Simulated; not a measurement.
# SrH2O2 (model structure): convergence and level of theory in optics

Settings are changed, step by step, from a base run on SrH2O2 (model structure). The structure is a model built here, which may or may not match a known phase.

Method: DFT, PBE, plane-wave PAW, default files, scalar-relativistic, independent-particle optical response without local fields.

### Step 1. The starting structure

The cell holds 5 atoms: 1 Sr, 2 O and 2 H. Cell: a = 3.755 Å, b = 3.755 Å, c = 32.606 Å, α = 90.0°, β = 90.0°, γ = 120.0°. All Ca replaced by Sr in a single layer of CaH2O2. Vacuum lies along c. The height across the vacuum is the one that the program set for its solve, not the one typed.

### Step 2. Relaxation

Spectra hang on bond lengths, so the cell is first brought to its minimum.

This step: DFT, PBE, plane-wave PAW, default files, scalar-relativistic, relaxation.

Contents of input.yaml:

```yaml
crystal:
  lattice:
    - [3.75487, 0.0, 0.0]
    - [-1.877435, 3.2518128, 0.0]
    - [0.0, 0.0, 20.208727]
  atoms:
    - { symbol: Sr, position: [0.66666667, 0.33333333, 0.5] }
    - { symbol: O, position: [0.0, 0.0, 0.55951876] }
    - { symbol: O, position: [0.33333333, 0.66666667, 0.44048124] }
    - { symbol: H, position: [0.0, 0.0, 0.60894398] }
    - { symbol: H, position: [0.33333333, 0.66666667, 0.39105602] }
  periodic: [true, true, false]
kpoints:
  mp_grid: { grid: [8, 8, 1] }
scf:
  occupations: { method: fermi_dirac, width: 0.05 }
hamiltonian:
  xc: pbe
  pseudopotentials: { kind: paw }
output:
  forces: true
  stress: true
relax:
  f_tol: 0.02
  max_steps: 50
  cell: {}
```

Command:

```sh
> dft run input.yaml --threads 4 --pin off --max-ram 8192MiB --backend cpu --events-out ev --progress --plain --runs-dir out
```

Numbers of over 12 decimals in the logs are rounded to 6 here.

Output:

```text
[...]
cell:  # Å, volume = 431.9571 Å³
    - [3.911137, 0.0, 0]
    - [-1.955569, 3.387144, 0]
    - [0, 0, 32.606477]
  atoms:
    - { symbol: Sr, position: [0.666667, 0.333333, 0.309888] }
    - { symbol: O, position: [-6.476300973533495e-17, -3.700743411970604e-17, 0.346162] }
    - { symbol: O, position: [0.333333, 0.666667, 0.273614] }
    - { symbol: H, position: [-6.476300973533495e-17, -3.700743411970604e-17, 0.375837] }
    - { symbol: H, position: [0.333333, 0.666667, 0.243939] }
[key lines of the parts left out:]
SCF converged after 6 iterations
Free energy (F): -4714.988977 eV
Fermi energy:    -3.098064 eV
P = ½ c Tr σ = 0.0172 N/m
```

Run time: 13 s. Hardware: 4 threads of Intel Xeon Platinum 8488C (Sapphire Rapids), shared host; peak memory 0.78 GiB; 28 s of CPU time.

With the open boundary the program solves in a cell lengthened to 32.6 Å along the normal; volumes below are of that cell.

Relaxation path:

```
step  energy less that of the first step (eV)  largest force component (eV/Å)  volume (Å³)
   1                                   0.0000                          1.6883       398.13
   2                                  -0.0876                          0.4364       418.00
   3                                  -0.0983                          0.3031       432.95
   4                                  -0.1078                          0.0118       427.19
  5*                                  -0.1312                          0.0151       427.19
   6                                  -0.1307                          0.0271       430.65
   7                                  -0.1301                          0.0084       431.96
  8*                                  -0.1328                          0.0079       431.96
```

Relaxation steps marked * repeat the geometry before them on a plane-wave basis chosen anew for their cell, so energy and pressure can jump there.

Forces are held to the 12 operations that the run works with; a distortion that breaks them can't arise in this run.

```
cell as run  before  after  change
      a (Å)   3.755  3.911  +4.2 %
      b (Å)   3.755  3.911  +4.2 %
```

The atoms that moved most (Å, along periodic axes as changes of fractional coordinates times the final cell, across vacuum about the mean position):

```
atom     dx     dy      dz  length
  H5  0.000  0.000   0.051   0.051
  H4  0.000  0.000  -0.051   0.051
  O3  0.000  0.000   0.020   0.020
  O2  0.000  0.000  -0.020   0.020
```

Final coordinates:

```cif
data_structure
_symmetry_space_group_name_H-M 'P 1'
_symmetry_Int_Tables_number 1
_cell_length_a 3.9111
_cell_length_b 3.9111
_cell_length_c 32.6065
_cell_angle_alpha 90.000
_cell_angle_beta 90.000
_cell_angle_gamma 120.000
_cell_volume 431.96
loop_
_atom_site_label
_atom_site_type_symbol
_atom_site_fract_x
_atom_site_fract_y
_atom_site_fract_z
_atom_site_occupancy
Sr1 Sr 0.66667 0.33333 0.30989 1
O2 O 0.00000 0.00000 0.34616 1
O3 O 0.33333 0.66667 0.27361 1
H4 H 0.00000 0.00000 0.37584 1
H5 H 0.33333 0.66667 0.24394 1
```

The relaxation ends with a largest force component of 0.0079 eV/Å.

### Step 3. Spectrum

With the density converged, the vertical transitions are summed over the zone.

This step: DFT, PBE, plane-wave PAW, default files, scalar-relativistic, independent-particle optical response without local fields.

Contents of input.yaml:

```yaml
crystal:
  lattice:
    - [3.9111373387, 0.0, 0.0]
    - [-1.9555686693, 3.387144293, 0.0]
    - [0.0, 0.0, 19.3]
  atoms:
    - { symbol: Sr, position: [0.6666666667, 0.3333333333, 0.5] }
    - { symbol: O, position: [0.0, 0.0, 0.5612829212] }
    - { symbol: O, position: [0.3333333333, 0.6666666667, 0.4387170788] }
    - { symbol: H, position: [0.0, 0.0, 0.6114180911] }
    - { symbol: H, position: [0.3333333333, 0.6666666667, 0.3885819089] }
kpoints:
  mp_grid: { grid: [8, 8, 1] }
scf:
  occupations: { method: fixed }
hamiltonian:
  xc: pbe
  pseudopotentials: { kind: paw }
output:
  optics:
    e_range: [0, 10]
    de: 0.05
    sigma: 0.1
    nscf_kmesh: { grid: [12, 12, 1] }
    bands: { spectra_wanted_up_to: 10 }
```

Output:

```text
[...]
Crystal: 5 atoms, lattice volume = 255.678 Å³
Basis set: ecut = 420 eV, 5033 PW (Γ)
Bands: 17, of which v1, the nominal top of the filled ones, is band 12 counted from 1 (11 counted from 0)
[...]
k-points: 10 of 64
[...]
SCF 1 converged in 10 iterations: F = -4714.989012 eV  dr2 = 2.51e-13
[...]
SCF converged after 10 iterations
Free energy (F): -4714.989012 eV
[...]
Fermi energy:    -3.046502 eV
[...]
(head of the table of spectra)
# eps_inf(xx yy zz) = 1.441645 1.441645 1.413028
# eps_inf_bands = all
# eps_inf_summed_bands(xx yy zz) = 1.376808 1.376808 1.344207
# eps_inf_completed(xx yy zz) = 1.441645 1.441645 1.413028
# k_sum = mesh_cells
# eps2_relative_error = 0.0013
# eps_inf_relative_error = 0.0070
# f_sum_n_eff(xx yy zz) = 10.947419 10.947419 12.192115 of n_electrons = 24.000000
# f_sum_n_eff_momentum_only(xx yy zz) = 12.390835 12.390835 13.614835
# n_bands = 37
# n_bands_set_by = photon_energy
# valid_up_to_ev = 13.300094
# evaluated_top_ev = 48.900000
# all_electron_strengths = true
# band_completion = completed
# lanczos_steps = 11
# wanted_up_to_ev = 10.000000
# change_inside_cells = 0.0013 (estimated)
```

Wall time 8.1 s (4 threads); peak memory 1.1 GiB; 29 s of CPU time.

This step gave:

* static polarisability along x: 0.6783 Å
* onset (0.5 % absorbance, or the direct gap if higher): 3.717 eV
* strongest absorbance peak: 7.907 eV
* peak absorbance: 5.313 %
* least direct gap on the mesh: 3.717 eV
* bands summed: 37
* spectra valid up to: 13.30 eV
* program's estimate of the k-sum error in Im epsilon: 0.13 %
* electrons in the f-sum: 10.95

The absorbance of the free sheet, E ∥ x or y by photon energy; read off at these points:

```
photon energy (eV)  absorbance of the free sheet, E ∥ x or y (%)
             3.250                                             0
             3.500                                       0.00112
             3.750                                         0.728
             4.000                                         0.933
             4.250                                         0.802
             4.500                                         0.710
             4.750                                         0.640
             5.000                                         0.703
             5.250                                          1.26
             5.500                                          1.13
             5.750                                          1.03
             6.000                                         0.963
             6.250                                         0.959
             6.500                                          1.56
             6.750                                          2.19
             7.000                                          4.08
             7.150                                          4.47
             7.250                                          4.32
             7.500                                          3.62
             7.750                                          3.49
             7.900                                          5.31
             8.000                                          4.44
             8.250                                          3.25
             8.500                                          3.57
             8.550                                          3.63
             8.750                                          2.86
             9.000                                          2.25
             9.250                                          2.60
             9.500                                          3.34
             9.750                                          4.18
            10.000                                          4.57
```

The most distinct maxima of the absorbance of the free sheet, E ∥ x or y lie at 7.15 and 7.90 eV, the highest at 7.9 eV. 

### Step 4. Settings drawn wide

A setting or two is moved away from the usual value to see whether the spectrum cares.

This step: DFT, r2SCAN, plane-wave PAW, default files, scalar-relativistic, independent-particle optical response without local fields.

input.yaml: that of step 3 with these lines changed.

```diff
@@ -14,6 +14,7 @@
 scf:
-  occupations: { method: fixed }
+  occupations: { method: tetrahedron_uncorrected }
 hamiltonian:
-  xc: pbe
+  xc: r2scan
   pseudopotentials: { kind: paw }
+  dispersion: d3bjatm
 output:
```

Output:

```text
[...]
Crystal: 5 atoms, lattice volume = 255.678 Å³
Basis set: ecut = 500 eV, 6473 PW (Γ), exchange–correlation on 120×120×576 points (64 copies of the dense FFT grid, shifted against one another)
Bands: 17, of which v1, the nominal top of the filled ones, is band 12 counted from 1 (11 counted from 0)
[...]
k-points: 10 of 64
[...]
SCF 1 converged in 9 iterations: F = -4728.696940 eV  dr2 = 9.63e-12
[...]
SCF converged after 9 iterations
Free energy (F): -4728.696940 eV
[...]
Fermi energy:    -3.395182 eV
[...]
(head of the table of spectra)
# eps_inf(xx yy zz) = 1.388381 1.388381 1.369745
# eps_inf_bands = all
# eps_inf_summed_bands(xx yy zz) = 1.315303 1.315303 1.293595
# eps_inf_completed(xx yy zz) = 1.388381 1.388381 1.369745
# k_sum = mesh_cells
# eps2_relative_error = 0.0017
# eps_inf_relative_error = 0.0084
# f_sum_n_eff(xx yy zz) = 10.544555 10.544555 12.065575 of n_electrons = 24.000000
# f_sum_n_eff_momentum_only(xx yy zz) = 11.083514 11.083514 12.421603
# n_bands = 35
# n_bands_set_by = photon_energy
# valid_up_to_ev = 13.116676
# evaluated_top_ev = 50.550000
# all_electron_strengths = true
# band_completion = completed
# lanczos_steps = 12
# wanted_up_to_ev = 10.000000
# change_inside_cells = 0.0016 (estimated)
```

It took 17 s on 4 threads; peak memory 1.5 GiB.

Numbers from this step:

- static polarisability along x: 0.5965 Å
- onset (0.5 % absorbance, or the direct gap if higher): 4.455 eV
- strongest absorbance peak: 8.517 eV
- peak absorbance: 5.302 %
- least direct gap on the mesh: 4.455 eV
- bands summed: 35
- spectra valid up to: 13.12 eV
- program's estimate of the k-sum error in Im epsilon: 0.17 %
- electrons in the f-sum: 10.54

The absorbance of the free sheet has structure finer than the step of the table below, so its rows give means over 0.25 eV, whole bins alone (the curve runs from 0 to 10 eV). Peaks (eV: height): base run 7.150: 4.47, 7.900: 5.31; settings drawn wide 7.700: 4.22, 8.500: 5.26, 9.250: 3.62.

The runs together. The absorbance of the free sheet by photon energy; means over each step:

```
photon energy (eV)  base run (%)  settings drawn wide (%)
              3.25             0                        0
              3.50        0.0192                        0
              3.75         0.648                        0
              4.00         0.933                        0
              4.25         0.804                   0.0257
              4.50         0.711                    0.674
              4.75         0.641                    0.913
              5.00         0.776                    0.794
              5.25          1.22                    0.707
              5.50          1.14                    0.696
              5.75          1.03                    0.945
              6.00         0.967                     1.24
              6.25         0.979                     1.15
              6.50          1.53                     1.06
              6.75          2.21                     1.02
              7.00          3.86                     1.26
              7.25          4.32                     1.93
              7.50          3.68                     3.18
              7.75          3.85                     4.08
              8.00          4.52                     4.10
              8.25          3.39                     3.72
              8.50          3.50                     4.67
              8.75          2.93                     4.12
              9.00          2.30                     3.10
              9.25          2.65                     3.45
              9.50          3.35                     2.55
              9.75          4.12                     2.03
```

The static polarisability goes from 0.678 to 0.596 Å, the least direct gap goes from 3.72 to 4.45 eV, the onset goes from 3.72 to 4.45 eV and the strongest peak goes from 7.91 to 8.52 eV, at 2.1 times the base run's time.

### Step 5. Sum at the mesh points, 11×11×1

Without k·p interpolation the sum runs over the mesh points alone, as most programs do it; it is cheaper and noisier.

This step: DFT, PBE, plane-wave PAW, default files, scalar-relativistic, independent-particle optical response without local fields.

input.yaml, the sections that differ from step 4:

```yaml
scf:
  occupations: { method: fixed }
hamiltonian:
  xc: pbe
  pseudopotentials: { kind: paw }
output:
  optics:
    e_range: [0, 10]
    de: 0.05
    sigma: 0.1
    nscf_kmesh: { grid: [11, 11, 1] }
    kdotp_interpolation: "off"
    bands: { spectra_wanted_up_to: 10 }
# crystal, kpoints: as in step 4
```

Output:

```text
[...]
Crystal: 5 atoms, lattice volume = 255.678 Å³
Basis set: ecut = 420 eV, 5033 PW (Γ)
Bands: 17, of which v1, the nominal top of the filled ones, is band 12 counted from 1 (11 counted from 0)
[...]
k-points: 10 of 64
[...]
SCF 1 converged in 10 iterations: F = -4714.989012 eV  dr2 = 2.51e-13
[...]
SCF converged after 10 iterations
Free energy (F): -4714.989012 eV
[...]
Fermi energy:    -3.046502 eV
[...]
(head of the table of spectra)
# eps_inf(xx yy zz) = 1.441531 1.441531 1.413036
# eps_inf_bands = all
# eps_inf_summed_bands(xx yy zz) = 1.376572 1.376572 1.344245
# eps_inf_completed(xx yy zz) = 1.441531 1.441531 1.413036
# k_sum = mesh_points (output.optics.kdotp_interpolation: off)
# eps_inf_relative_error = 0.0033
# f_sum_n_eff(xx yy zz) = 10.942232 10.942232 12.201183 of n_electrons = 24.000000
# f_sum_n_eff_momentum_only(xx yy zz) = 12.385994 12.385994 13.624013
# n_bands = 37
# n_bands_set_by = photon_energy
# valid_up_to_ev = 13.298217
# evaluated_top_ev = 48.600000
# all_electron_strengths = true
# band_completion = completed
# lanczos_steps = 10
# wanted_up_to_ev = 10.000000
```

Run time: 4 s. Hardware: 4 threads; peak memory 0.63 GiB; 13 s of CPU time.

This step gave:

```
static polarisability along x : 0.6781 Å
least direct gap on the mesh  : 3.717 eV
bands summed                  : 37
spectra valid up to           : 13.30 eV
electrons in the f-sum        : 10.94
```

The sum runs over mesh points 0.17 Å⁻¹ apart with no interpolation, so peaks are partly noise of the mesh and static values carry its error.

The absorbance of the free sheet has structure finer than the step of the table below, so its rows give means over 0.5 eV, whole bins alone (the curve runs from 0 to 10 eV). Peaks (eV: height): base run 7.15: 4.47, 7.90: 5.31; sum at the mesh points, 11×11×1 3.90: 1.38, 4.30: 1.07, 4.75: 1.26, 5.45: 1.97, 7.45: 4.47, 7.90: 5.20, 9.45: 4.35.

The runs together. Absorbance of the free sheet against photon energy; means over each step:

```
photon energy (eV)  base run (%)  sum at the mesh points, 11×11×1 (%)
               3.0             0                                    0
               3.5         0.105                                0.101
               4.0         0.903                                0.883
               4.5         0.713                                0.698
               5.0         0.847                                0.799
               5.5          1.14                                 1.27
               6.0         0.975                                0.943
               6.5          1.53                                 1.46
               7.0          3.62                                 3.62
               7.5          3.75                                 3.84
               8.0          4.23                                 4.10
               8.5          3.35                                 3.43
               9.0          2.40                                 2.36
               9.5          3.37                                 3.56
```

The static polarisability stays at 0.678 Å and the least direct gap stays at 3.72 eV, in 49 % of the base run's time.

### Step 6. Another setting tried

In this try the input is made faulty on purpose, to show what that does.

input.yaml: that of step 5 with these lines changed.

```diff
@@ -15,2 +15,3 @@
   occupations: { method: fixed }
+  max_iter: 60
 hamiltonian:
@@ -20,7 +21,6 @@
   optics:
-    e_range: [0, 10]
+    e_range: [10, 10]
     de: 0.05
     sigma: 0.1
-    nscf_kmesh: { grid: [11, 11, 1] }
-    kdotp_interpolation: "off"
+    nscf_kmesh: { grid: [12, 12, 1] }
     bands: { spectra_wanted_up_to: 10 }
```

Output:

```text
Error: invalid value for `output.optics.e_range`: [10, 10] eV must be finite with min < max
```

Wall time 0.04 s (4 threads); peak memory 0.12 GiB.

The run ended with an error.

The program's message: “Error: invalid value for `output.optics.e_range`: [10, 10] eV must be finite with min < max”

The change that led to it: output.optics.e_range = [10, 10].

The base run's input doesn't have this fault.

[end of part 1 of 2]

[Logs are printed without paths, hosts, clocks, repeated set-up lines and the standing remarks that a program may print on its own settings, such as how far it seeks lower states.]

[Hosts, paths, dates, database ids (printed as entryN), source tags and the programs' standing remarks are cut or masked in the printed files.]
